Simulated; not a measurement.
**How CdTe (F-43m) expands on warming**

Symmetry: F-43m, No. 216, cubic system. Conventional cell: a = 6.517 Å, b = 6.517 Å, c = 6.517 Å, α = 90.00°, β = 90.00°, γ = 90.00°. Nearest to Cd lie 4 Te at 2.82 Å. Nearest to Te lie 4 Cd at 2.82 Å. Farther neighbours and most contacts between anions are not listed.

```xyz
2
Lattice="0.0000 3.2583 3.2583 3.2583 0.0000 3.2583 3.2583 3.2583 0.0000" Properties=species:S:1:pos:R:3 pbc="T T T"
Cd    0.0000    0.0000    0.0000
Te    1.6292    1.6292    1.6292
```

```yaml
method: DFT PBE+D3(BJ), scalar-relativistic, plane waves, PAW
program: unnamed code
settings_of_one_run: cutoff 487.2 eV, 8×8×8 k-mesh, fixed occupations, highest temperature 800 K, 4×4×4 q-mesh
cost: 4 runs, 23 min in all on 4 threads of Arm Neoverse V2, shared host (the runs of this entry)
notes: The database entry behind the starting cell differs from later determinations by our own check (an axis about 1.1 % short against later determinations). The program’s warnings: phonon interpolation lacks quadrupole term and thermal expansion settings.
settings_of_these_figures: PBE+D3(BJ), 487.2 eV, k 8×8×8, q 4×4×4
volume_expansion_coefficient_at_298_k: 13.78 1e-6/K
c_p_at_298_k: 24.39 J/mol-atom/K
entropy_at_298_k: 48.31 J/mol-atom/K
isothermal_bulk_modulus_at_298_k: 36.46 GPa
grueneisen_parameter_at_298_k: 0.4318
volume_at_298_k: 34.74 Å³/atom
principal_linear_expansion_coefficients_at_298_k: 4.594, 4.594, 4.594 1e-6/K
```

Near room temperature CdTe expands by 13.8 × 10⁻⁶/K in volume by PBE+D3(BJ), with C_P = 24.4 J/(mol K) per mole of atoms and B_T = 36.5 GPa. At low temperature the volume shrinks on warming, because modes with negative Grüneisen parameters outweigh the rest; the coefficient turns positive near 80 K.

[Logs are printed without paths, hosts, clocks, repeated set-up lines and the standing remarks that a program may print on its own settings, such as how far it seeks lower states.]

[Hosts, paths, dates, database ids (printed as entryN), source tags and the programs' standing remarks are cut or masked in the printed files.]

[A step with changed settings may run another functional than the one named; its input shows which.]
